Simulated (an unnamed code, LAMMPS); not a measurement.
# An extra electron or hole in a frame of Zn2+ triflate in diethyl carbonate and gamma-butyrolactone from 300 K (155 atoms)

Does an extra electron or hole in a frame of Zn2+ triflate in diethyl carbonate and gamma-butyrolactone from 300 K (155 atoms) stay spread out, or do the atoms trap it?

Calculated with the unnamed code; Kohn-Sham DFT, PBE+D4, PAW (set soft_2), plane waves.

## (1) The starting structure

The cell holds 155 atoms: 43 C, 29 O, 74 H, 2 S, 6 F and 1 Zn. Cell: a = 12.110 Å, b = 12.110 Å, c = 12.110 Å, α = 90.0°, β = 90.0°, γ = 90.0°. 5 diethyl carbonate, 4 gamma-butyrolactone, 1 Zn2+, 2 triflate placed at random, at 1.21 g/cm³; overlaps pushed apart, then 10 ps at 550 K with divalent ions of Li, Roberts, Chakravorty and Merz (J. Chem. Theory Comput. 9, 2733 (2013)); MMFF94 bonds, angles, torsions, charges and radii (Halgren, J. Comput. Chem. 17, 490 (1996)) in harmonic and 12-6 forms; charges of ions scaled by 0.8. Snapshot after 30 ps at 300 K and fixed volume.

Limits known from the start: The network of contacts between molecules at the start is that of the classical potential that made the cell, and needn't be the one that DFT or experiment would give. The Brillouin zone is sampled at Γ only, in a cell whose shortest periodic width is 12 Å. The liquid is relaxed first, so the results are those of a frozen frame at zero temperature.

## (2) Single point at the start

A single point comes first, to see the forces before anything moves.

The input, input.yaml:

```yaml
crystal:
  lattice:
    - [12.11045, 0.0, 0.0]
    - [0.0, 12.11045, 0.0]
    - [0.0, 0.0, 12.11045]
  atoms:
    - { symbol: C, position: [0.99319, 0.32656, 0.01205] }
    - { symbol: C, position: [0.10629, 0.30088, 0.97067] }
    - { symbol: O, position: [0.12628, 0.18132, 0.96972] }
    - { symbol: C, position: [0.13762, 0.13509, 0.07317] }
    - { symbol: O, position: [0.12355, 0.18416, 0.15774] }
    - { symbol: O, position: [0.15397, 0.02739, 0.06341] }
    - { symbol: C, position: [0.15125, 0.96528, 0.16027] }
    - { symbol: C, position: [0.03102, 0.95869, 0.19162] }
    - { symbol: H, position: [0.96878, 0.30171, 0.09653] }
    - { symbol: H, position: [0.9307, 0.28784, 0.96435] }
    - { symbol: H, position: [0.9757, 0.4131, 0.99521] }
    - { symbol: H, position: [0.11705, 0.33658, 0.88731] }
    - { symbol: H, position: [0.16689, 0.33911, 0.02831] }
    - { symbol: H, position: [0.18427, 0.8861, 0.13736] }
    - { symbol: H, position: [0.19997, 0.00872, 0.2252] }
    - { symbol: H, position: [0.03042, 0.92016, 0.27216] }
    - { symbol: H, position: [0.98394, 0.90955, 0.13099] }
    - { symbol: H, position: [0.99025, 0.04206, 0.20433] }
    - { symbol: C, position: [0.69582, 0.76281, 0.06892] }
    - { symbol: C, position: [0.69308, 0.72086, 0.95058] }
    - { symbol: O, position: [0.78906, 0.67254, 0.91678] }
    - { symbol: C, position: [0.7905, 0.61813, 0.81641] }
    - { symbol: O, position: [0.70834, 0.60874, 0.75666] }
    - { symbol: O, position: [0.89691, 0.58674, 0.79755] }
    - { symbol: C, position: [0.90339, 0.53835, 0.68979] }
    - { symbol: C, position: [0.01723, 0.48681, 0.69253] }
    - { symbol: H, position: [0.6266, 0.82291, 0.08021] }
    - { symbol: H, position: [0.77702, 0.80428, 0.08816] }
    - { symbol: H, position: [0.68359, 0.70041, 0.12397] }
    - { symbol: H, position: [0.62632, 0.66108, 0.9365] }
    - { symbol: H, position: [0.6762, 0.79204, 0.89349] }
    - { symbol: H, position: [0.83845, 0.47866, 0.67328] }
    [... 117 atom lines left out ...]
    - { symbol: O, position: [0.32772, 0.83441, 0.51154] }
    - { symbol: C, position: [0.14969, 0.76613, 0.41048] }
    - { symbol: F, position: [0.19395, 0.76917, 0.30539] }
    - { symbol: F, position: [0.09485, 0.86731, 0.43639] }
    - { symbol: F, position: [0.0743, 0.68629, 0.40376] }
    - { symbol: Zn, position: [0.48402, 0.13027, 0.63228] }
kpoints:
  mp_grid: { grid: [1, 1, 1] }
hamiltonian:
  xc: pbe
  dispersion: d4
scf:
  occupations: { method: fixed }
output:
  forces: true
```

On the command line:

```console
dft run input.yaml --threads 4 --pin off --max-ram 8192MiB --backend cpu --events-out ev --progress --plain --runs-dir out
```

Numbers of over 12 decimals in the logs are rounded to 6 here.

The program printed:

```text
[...]
Pseudopotentials: kind: paw
Pseudopotential: C, paw, valence charge 4, recommended cutoff 420 eV (normal), C.paw
Pseudopotential: O, paw, valence charge 6, recommended cutoff 420 eV (normal), O.paw
Pseudopotential: H, paw, valence charge 1, recommended cutoff 420 eV (normal), H.paw
Pseudopotential: S, paw, valence charge 6, recommended cutoff 420 eV (normal), S.paw
Pseudopotential: F, paw, valence charge 7, recommended cutoff 420 eV (normal), F.paw
Pseudopotential: Zn, paw, valence charge 12, recommended cutoff 420 eV (normal), Zn.paw
[... 5 lines on functional and potentials left out ...]
Crystal: 155 atoms, lattice volume = 1776.155 Å³
Basis set: ecut = 420 eV, 34697 PW (Γ), exchange–correlation on 162×162×162 points (8 copies of the dense FFT grid, shifted against one another)
Bands: 398, of which v1, the nominal top of the filled ones, is band 243 counted from 1 (242 counted from 0)
Symmetry: 1 space group operations
Space group: P1 (ITA 1), of the structure as read, at distance tolerance 1.2e-4 Å
k-points: 1
[... 13 lines on functional and potentials left out ...]
Initial density: superposition of atomic densities (neutral atoms: chi_scale 0, normalization atom), corrected by the library's trained network
Initial wavefunctions: pseudopotential atomic-orbital guess
[...]
SCF iter   1: F=—  HF=-38388.431945 eV  |F-HF|=—  |Δ(HF+E_count)|=         —  Δρ=5.21e-3  dr2=6.42e-1  ethr=1.77e-3  ⟨swp⟩=4.0  Hψ=1309  notcnv=0  defer=152
preconditioner: auto → Resta (q_TF=auto, 2.198 Å⁻¹)  ε∞=2.4  [insulator: Δε(μ)=3.644 eV  Ē_g=16.090 eV  n_scr=304 (ndim 8)  ℏωp=19.0 eV  f_vac=0.299  ε∞_Penn≈2.4]
SCF iter   2: F=—  HF=-38388.292187 eV  |F-HF|=—  |Δ(HF+E_count)|=   1.40e-1  Δρ=2.67e-3  dr2=1.48e-1  ethr=1.32e-4  ⟨swp⟩=2.0  Hψ=625  notcnv=0  defer=153
SCF iter   3: F=—  HF=-38388.281283 eV  |F-HF|=—  |Δ(HF+E_count)|=   1.09e-2  Δρ=1.67e-3  dr2=6.03e-2  ethr=3.04e-5  ⟨swp⟩=3.0  Hψ=479  notcnv=0  defer=71
automatic band count: iteration 3 solves 316 bands in place of 398: the levels show a gap, and the empty bands left out lie too high to hold charge; the band table lists the bands solved (type scf.n_extra_bands for more)
SCF iter   4: F=—  HF=-38388.269641 eV  |F-HF|=—  |Δ(HF+E_count)|=   1.16e-2  Δρ=5.33e-4  dr2=7.36e-3  ethr=1.24e-5  ⟨swp⟩=3.0  Hψ=555  notcnv=0  defer=71
SCF iter   5: F=—  HF=-38388.268117 eV  |F-HF|=—  |Δ(HF+E_count)|=   1.52e-3  Δρ=2.92e-4  dr2=1.59e-3  ethr=1.51e-6  ⟨swp⟩=3.0  Hψ=478  notcnv=0  defer=71
[...]
SCF iter  10: F=—  HF=-38388.270688 eV  |F-HF|=—  |Δ(HF+E_count)|=   7.41e-8  Δρ=2.79e-6  dr2=1.26e-7  ethr=2.06e-11  ⟨swp⟩=5.0  Hψ=1190  notcnv=0
SCF iter  11: F=-38388.270688 eV  HF=-38388.270688 eV  |F-HF|=6.61e-9  |Δ(HF+E_count)|=   6.60e-9  Δρ=1.04e-6  dr2=1.85e-8  ethr=2.06e-11  ⟨swp⟩=4.0  Hψ=1001  notcnv=0
SCF 1 converged in 11 iterations: F = -38388.270688 eV  dr2 = 1.85e-8
[...]
SCF converged after 11 iterations
Free energy (F): -38388.270688 eV
Harris-Foulkes:  -38388.270688 eV  (|F-HF|=6.61e-9)
Internal energy: -38388.270688 eV  (E = F + TS)
E sigma→0 (E₀):  -38388.270688 eV
Fermi energy:    -0.508014 eV
--- Per-component energies (eV) ---
[...]
Σ components = -38388.270688   (vs F -38388.270688, Δ=0.00e0)
--- Forces (eV/Å), atoms counted from 1 ---
  atom   1  C     -1.05059142     0.37106233     0.22624599
  atom   2  C      0.51285571    -0.06493258     1.39120549
  atom   3  O      0.51313571    -0.23116599    -0.10958907
  atom   4  C     -0.84733392     0.29725407    -1.59221517
[...]
atom 155  Zn     1.06061445     1.34005257     0.97772545
  max |Σ_I F_I| component: 3.67e-5 eV/Å
```

Elapsed: 11 s, on 4 threads of AMD EPYC 9R14 (Zen 4), shared host; peak memory 2.2 GiB.

In the SCF lines HF is the Harris–Foulkes energy and dr2 the Hartree energy of the density residual, in eV; the loop may stop once dr2 is under the threshold and the program's other checks hold. Hψ counts applications of the Hamiltonian.

The r.m.s. force at the start is 0.98 eV/Å.

## (3) Relaxation

The atoms are relaxed in the fixed cell, aiming at the force tolerance of the input.

The input, input.yaml:

```yaml
crystal:
  lattice:
    - [12.11045, 0.0, 0.0]
    - [0.0, 12.11045, 0.0]
    - [0.0, 0.0, 12.11045]
  atoms:
    [... the 155 atom lines of step 2 ...]
kpoints:
  mp_grid: { grid: [1, 1, 1] }
hamiltonian:
  xc: pbe
  dispersion: d4
scf:
  occupations: { method: fixed }
output:
  forces: true
relax:
  f_tol: 0.06
  max_steps: 150
```

The program printed:

```text
[...]
Crystal: 155 atoms, lattice volume = 1776.155 Å³
Basis set: ecut = 420 eV, 34697 PW (Γ), exchange–correlation on 162×162×162 points (8 copies of the dense FFT grid, shifted against one another)
Bands: 398, of which v1, the nominal top of the filled ones, is band 243 counted from 1 (242 counted from 0)
Symmetry: 1 space group operations
[...]
k-points: 1
[...]
SCF iter   1: F=—  HF=-38388.431944 eV  |F-HF|=—  |Δ(HF+E_count)|=         —  Δρ=5.21e-3  dr2=6.42e-1  ethr=1.77e-3  ⟨swp⟩=4.0  Hψ=1309  notcnv=0  defer=152
[...]
SCF iter   7: F=-38388.270679 eV  HF=-38388.270687 eV  |F-HF|=7.83e-6  |Δ(HF+E_count)|=   2.52e-5  Δρ=3.86e-5  dr2=2.35e-5  ethr=1.85e-8  ⟨swp⟩=3.0  Hψ=1046  notcnv=0
SCF 1 converged in 7 iterations: F = -38388.270679 eV  dr2 = 2.35e-5
[...]
relax step   1: F+E_penalty+E_count = -38388.27067939 eV  Δ(F+E_penalty+E_count) = +0.000e0 eV  max|allowed force component| = 4.468e0 eV/Å  Δτ_max = 0.0000 Å  (7 SCF iters, dr2 threshold 9.00e-5 eV, accepted)
[... from here on, the SCF cycles and remarks between the steps are left out ...]
relax step   2: F+E_penalty+E_count = -38394.20451727 eV  Δ(F+E_penalty+E_count) = -5.934e0 eV  max|allowed force component| = 2.165e0 eV/Å  Δτ_max = 0.1944 Å  (7 SCF iters, dr2 threshold 1.00e-4 eV, accepted)
relax step   3: F+E_penalty+E_count = -38395.61102276 eV  Δ(F+E_penalty+E_count) = -1.407e0 eV  max|allowed force component| = 1.656e0 eV/Å  Δτ_max = 0.1940 Å  (7 SCF iters, dr2 threshold 1.00e-4 eV, accepted)
relax step   4: F+E_penalty+E_count = -38396.03522731 eV  Δ(F+E_penalty+E_count) = -4.242e-1 eV  max|allowed force component| = 8.403e-1 eV/Å  Δτ_max = 0.2000 Å  (7 SCF iters, dr2 threshold 1.00e-4 eV, accepted)
relax step   5: F+E_penalty+E_count = -38396.35181470 eV  Δ(F+E_penalty+E_count) = -3.166e-1 eV  max|allowed force component| = 3.057e-1 eV/Å  Δτ_max = 0.1943 Å  (7 SCF iters, dr2 threshold 1.00e-4 eV, accepted)
relax step   6: F+E_penalty+E_count = -38396.50239260 eV  Δ(F+E_penalty+E_count) = -1.506e-1 eV  max|allowed force component| = 3.104e-1 eV/Å  Δτ_max = 0.1940 Å  (8 SCF iters, dr2 threshold 1.24e-5 eV, accepted)
relax step   7: F+E_penalty+E_count = -38396.61969970 eV  Δ(F+E_penalty+E_count) = -1.173e-1 eV  max|allowed force component| = 2.845e-1 eV/Å  Δτ_max = 0.1951 Å  (8 SCF iters, dr2 threshold 1.27e-5 eV, accepted)
relax step   8: F+E_penalty+E_count = -38396.69045803 eV  Δ(F+E_penalty+E_count) = -7.076e-2 eV  max|allowed force component| = 2.629e-1 eV/Å  Δτ_max = 0.1801 Å  (7 SCF iters, dr2 threshold 6.80e-5 eV, accepted)
relax step   9: F+E_penalty+E_count = -38396.75012500 eV  Δ(F+E_penalty+E_count) = -5.967e-2 eV  max|allowed force component| = 3.461e-1 eV/Å  Δτ_max = 0.1759 Å  (7 SCF iters, dr2 threshold 5.81e-5 eV, accepted)
relax step  10: F+E_penalty+E_count = -38396.80383377 eV  Δ(F+E_penalty+E_count) = -5.371e-2 eV  max|allowed force component| = 4.099e-1 eV/Å  Δτ_max = 0.1558 Å  (6 SCF iters, dr2 threshold 1.00e-4 eV, accepted)
relax step  11: F+E_penalty+E_count = -38396.84923191 eV  Δ(F+E_penalty+E_count) = -4.540e-2 eV  max|allowed force component| = 2.523e-1 eV/Å  Δτ_max = 0.1469 Å  (6 SCF iters, dr2 threshold 1.00e-4 eV, accepted)
relax step  12: F+E_penalty+E_count = -38396.87930528 eV  Δ(F+E_penalty+E_count) = -3.007e-2 eV  max|allowed force component| = 2.460e-1 eV/Å  Δτ_max = 0.1276 Å  (7 SCF iters, dr2 threshold 2.41e-5 eV, accepted)
relax step  13: F+E_penalty+E_count = -38396.90321020 eV  Δ(F+E_penalty+E_count) = -2.390e-2 eV  max|allowed force component| = 4.041e-1 eV/Å  Δτ_max = 0.1291 Å  (7 SCF iters, dr2 threshold 2.29e-5 eV, accepted)
relax step  14: F+E_penalty+E_count = -38396.92038772 eV  Δ(F+E_penalty+E_count) = -1.718e-2 eV  max|allowed force component| = 4.770e-1 eV/Å  Δτ_max = 0.1037 Å  (6 SCF iters, dr2 threshold 1.00e-4 eV, accepted)
relax step  15: F+E_penalty+E_count = -38396.93615477 eV  Δ(F+E_penalty+E_count) = -1.577e-2 eV  max|allowed force component| = 4.916e-1 eV/Å  Δτ_max = 0.1068 Å  (6 SCF iters, dr2 threshold 1.00e-4 eV, accepted)
relax step  16: F+E_penalty+E_count = -38396.95067251 eV  Δ(F+E_penalty+E_count) = -1.452e-2 eV  max|allowed force component| = 4.662e-1 eV/Å  Δτ_max = 0.1372 Å  (6 SCF iters, dr2 threshold 1.00e-4 eV, accepted)
relax step  17: F+E_penalty+E_count = -38396.96427716 eV  Δ(F+E_penalty+E_count) = -1.360e-2 eV  max|allowed force component| = 3.844e-1 eV/Å  Δτ_max = 0.1263 Å  (6 SCF iters, dr2 threshold 1.00e-4 eV, accepted)
relax step  18: F+E_penalty+E_count = -38396.97937371 eV  Δ(F+E_penalty+E_count) = -1.510e-2 eV  max|allowed force component| = 2.794e-1 eV/Å  Δτ_max = 0.1300 Å  (6 SCF iters, dr2 threshold 1.00e-4 eV, accepted)
relax step  19: F+E_penalty+E_count = -38396.99238211 eV  Δ(F+E_penalty+E_count) = -1.301e-2 eV  max|allowed force component| = 2.834e-1 eV/Å  Δτ_max = 0.1540 Å  (7 SCF iters, dr2 threshold 4.13e-5 eV, accepted)
relax step  20: F+E_penalty+E_count = -38397.00230377 eV  Δ(F+E_penalty+E_count) = -9.922e-3 eV  max|allowed force component| = 3.211e-1 eV/Å  Δτ_max = 0.1331 Å  (6 SCF iters, dr2 threshold 4.24e-5 eV, accepted)
relax step  21: F+E_penalty+E_count = -38397.01510358 eV  Δ(F+E_penalty+E_count) = -1.280e-2 eV  max|allowed force component| = 3.029e-1 eV/Å  Δτ_max = 0.1238 Å  (6 SCF iters, dr2 threshold 1.00e-4 eV, accepted)
relax step  22: F+E_penalty+E_count = -38397.02847493 eV  Δ(F+E_penalty+E_count) = -1.337e-2 eV  max|allowed force component| = 2.444e-1 eV/Å  Δτ_max = 0.1309 Å  (6 SCF iters, dr2 threshold 8.17e-5 eV, accepted)
relax step  23: F+E_penalty+E_count = -38397.03919700 eV  Δ(F+E_penalty+E_count) = -1.072e-2 eV  max|allowed force component| = 3.673e-1 eV/Å  Δτ_max = 0.1701 Å  (7 SCF iters, dr2 threshold 3.89e-5 eV, accepted)
relax step  24: F+E_penalty+E_count = -38397.04864807 eV  Δ(F+E_penalty+E_count) = -9.451e-3 eV  max|allowed force component| = 2.739e-1 eV/Å  Δτ_max = 0.0774 Å  (5 SCF iters, dr2 threshold 8.78e-5 eV, accepted)
[...]
relax step  33: F+E_penalty+E_count = -38397.10808801 eV  Δ(F+E_penalty+E_count) = -3.930e-3 eV  max|allowed force component| = 7.206e-2 eV/Å  Δτ_max = 0.0916 Å  (9 SCF iters, accepted)
relax step  34: F+E_penalty+E_count = -38397.10820867 eV  Δ(F+E_penalty+E_count) = -1.207e-4 eV  max|allowed force component| = 4.782e-1 eV/Å  Δτ_max = 0.1425 Å  (10 SCF iters, accepted)
[...]
relax step  36: F+E_penalty+E_count = -38397.11477522 eV  Δ(F+E_penalty+E_count) = -2.202e-3 eV  max|allowed force component| = 1.605e-1 eV/Å  Δτ_max = 0.0466 Å  (9 SCF iters, accepted)
relax step  37: F+E_penalty+E_count = -38397.11951441 eV  Δ(F+E_penalty+E_count) = -4.739e-3 eV  max|allowed force component| = 1.489e-1 eV/Å  Δτ_max = 0.1959 Å  (10 SCF iters, accepted)
[...]
relax step  41: F+E_penalty+E_count = -38397.13639607 eV  Δ(F+E_penalty+E_count) = -5.461e-3 eV  max|allowed force component| = 2.357e-1 eV/Å  Δτ_max = 0.1954 Å  (10 SCF iters, accepted)
relax step  42: F+E_penalty+E_count = -38397.14080627 eV  Δ(F+E_penalty+E_count) = -4.410e-3 eV  max|allowed force component| = 2.287e-1 eV/Å  Δτ_max = 0.0919 Å  (6 SCF iters, dr2 threshold 1.80e-5 eV, accepted)
relax step  43: F+E_penalty+E_count = -38397.15059967 eV  Δ(F+E_penalty+E_count) = -9.793e-3 eV  max|allowed force component| = 2.803e-1 eV/Å  Δτ_max = 0.1946 Å  (6 SCF iters, dr2 threshold 4.93e-5 eV, accepted)
relax step  44: F+E_penalty+E_count = -38397.15979741 eV  Δ(F+E_penalty+E_count) = -9.198e-3 eV  max|allowed force component| = 3.907e-1 eV/Å  Δτ_max = 0.1947 Å  (6 SCF iters, dr2 threshold 7.40e-5 eV, accepted)
relax step  45: F+E_penalty+E_count = -38397.17062075 eV  Δ(F+E_penalty+E_count) = -1.082e-2 eV  max|allowed force component| = 3.821e-1 eV/Å  Δτ_max = 0.1369 Å  (5 SCF iters, dr2 threshold 1.00e-4 eV, accepted)
relax step  46: F+E_penalty+E_count = -38397.18122333 eV  Δ(F+E_penalty+E_count) = -1.060e-2 eV  max|allowed force component| = 4.067e-1 eV/Å  Δτ_max = 0.1864 Å  (6 SCF iters, dr2 threshold 1.00e-4 eV, accepted)
relax step  47: F+E_penalty+E_count = -38397.19255565 eV  Δ(F+E_penalty+E_count) = -1.133e-2 eV  max|allowed force component| = 3.391e-1 eV/Å  Δτ_max = 0.0986 Å  (5 SCF iters, dr2 threshold 1.00e-4 eV, accepted)
relax step  48: F+E_penalty+E_count = -38397.20225810 eV  Δ(F+E_penalty+E_count) = -9.702e-3 eV  max|allowed force component| = 1.975e-1 eV/Å  Δτ_max = 0.0968 Å  (5 SCF iters, dr2 threshold 7.99e-5 eV, accepted)
relax step  49: F+E_penalty+E_count = -38397.20740970 eV  Δ(F+E_penalty+E_count) = -5.152e-3 eV  max|allowed force component| = 8.403e-2 eV/Å  Δτ_max = 0.0977 Å  (6 SCF iters, dr2 threshold 1.32e-5 eV, accepted)
relax step  50: F+E_penalty+E_count = -38397.20995572 eV  Δ(F+E_penalty+E_count) = -2.546e-3 eV  max|allowed force component| = 1.271e-1 eV/Å  Δτ_max = 0.1021 Å  (9 SCF iters, accepted)
relax step  51: F+E_penalty+E_count = -38397.21139863 eV  Δ(F+E_penalty+E_count) = -1.443e-3 eV  max|allowed force component| = 4.318e-2 eV/Å  Δτ_max = 0.0343 Å  (9 SCF iters, accepted)
relax step  52: F+E_penalty+E_count = -38397.21363474 eV  Δ(F+E_penalty+E_count) = -2.236e-3 eV  max|allowed force component| = 9.687e-2 eV/Å  Δτ_max = 0.0940 Å  (9 SCF iters, accepted)
relax step  53: F+E_penalty+E_count = -38397.21481073 eV  Δ(F+E_penalty+E_count) = -1.176e-3 eV  max|allowed force component| = 6.557e-2 eV/Å  Δτ_max = 0.1068 Å  (9 SCF iters, accepted)
relax step  54: F+E_penalty+E_count = -38397.21583106 eV  Δ(F+E_penalty+E_count) = -1.020e-3 eV  max|allowed force component| = 5.219e-2 eV/Å  Δτ_max = 0.0545 Å  (9 SCF iters, accepted)
SCF converged after 9 iterations
Free energy (F): -38397.215831 eV
[...]
Internal energy: -38397.215831 eV  (E = F + TS)
E sigma→0 (E₀):  -38397.215831 eV
Fermi energy:    -0.718108 eV
[...]
Σ components = -38397.215831   (vs F -38397.215831, Δ=0.00e0)
--- Forces (eV/Å), atoms counted from 1 ---
  atom   1  C     -0.00305075     0.00286316     0.00333961
  atom   2  C     -0.00048202    -0.00106645     0.00294149
  atom   3  O      0.00610988     0.00101832     0.00323227
  atom   4  C     -0.00521970     0.00340692     0.00332412
[...]
atom 155  Zn    -0.00440249     0.00437307     0.00340504
  max |Σ_I F_I| component: 1.74e-4 eV/Å
--- Relaxed structure (54 steps of the walk, 54 accepted, 0 SCFs on fresh bases) ---
  F+E_penalty+E_count = -38397.21583106 eV   max|allowed force component| = 5.219e-2 eV/Å
  atoms:
    - { symbol: C, position: [0.962184, 0.311819, -0.033990] }
    - { symbol: C, position: [0.083008, 0.284566, 0.983181] }
    - { symbol: O, position: [0.100005, 0.165831, 0.991395] }
    - { symbol: C, position: [0.091223, 0.123304, 0.093574] }
[...]
- { symbol: Zn, position: [0.494431, 0.156421, 0.619919] }
```

The job ended after 7.6 min (4 threads; peak memory 2.2 GiB).

The relaxation converged after 54 steps, 8.95 eV below its start, with a largest force component of 0.052 eV/Å.

(Continued in part 2 of 4.)

[Logs are printed without paths, hosts, clocks, repeated set-up lines and the standing remarks that a program may print on its own settings, such as how far it seeks lower states.]

[Hosts, paths, dates, database ids (printed as entryN), source tags and the programs' standing remarks are cut or masked in the printed files.]

[The MMFF94 radii named for the starting cell were scaled by 0.96; in molecules described by MMFF94, hydrogen bound to N, O or S took a small fixed 12-6 site in their place.]
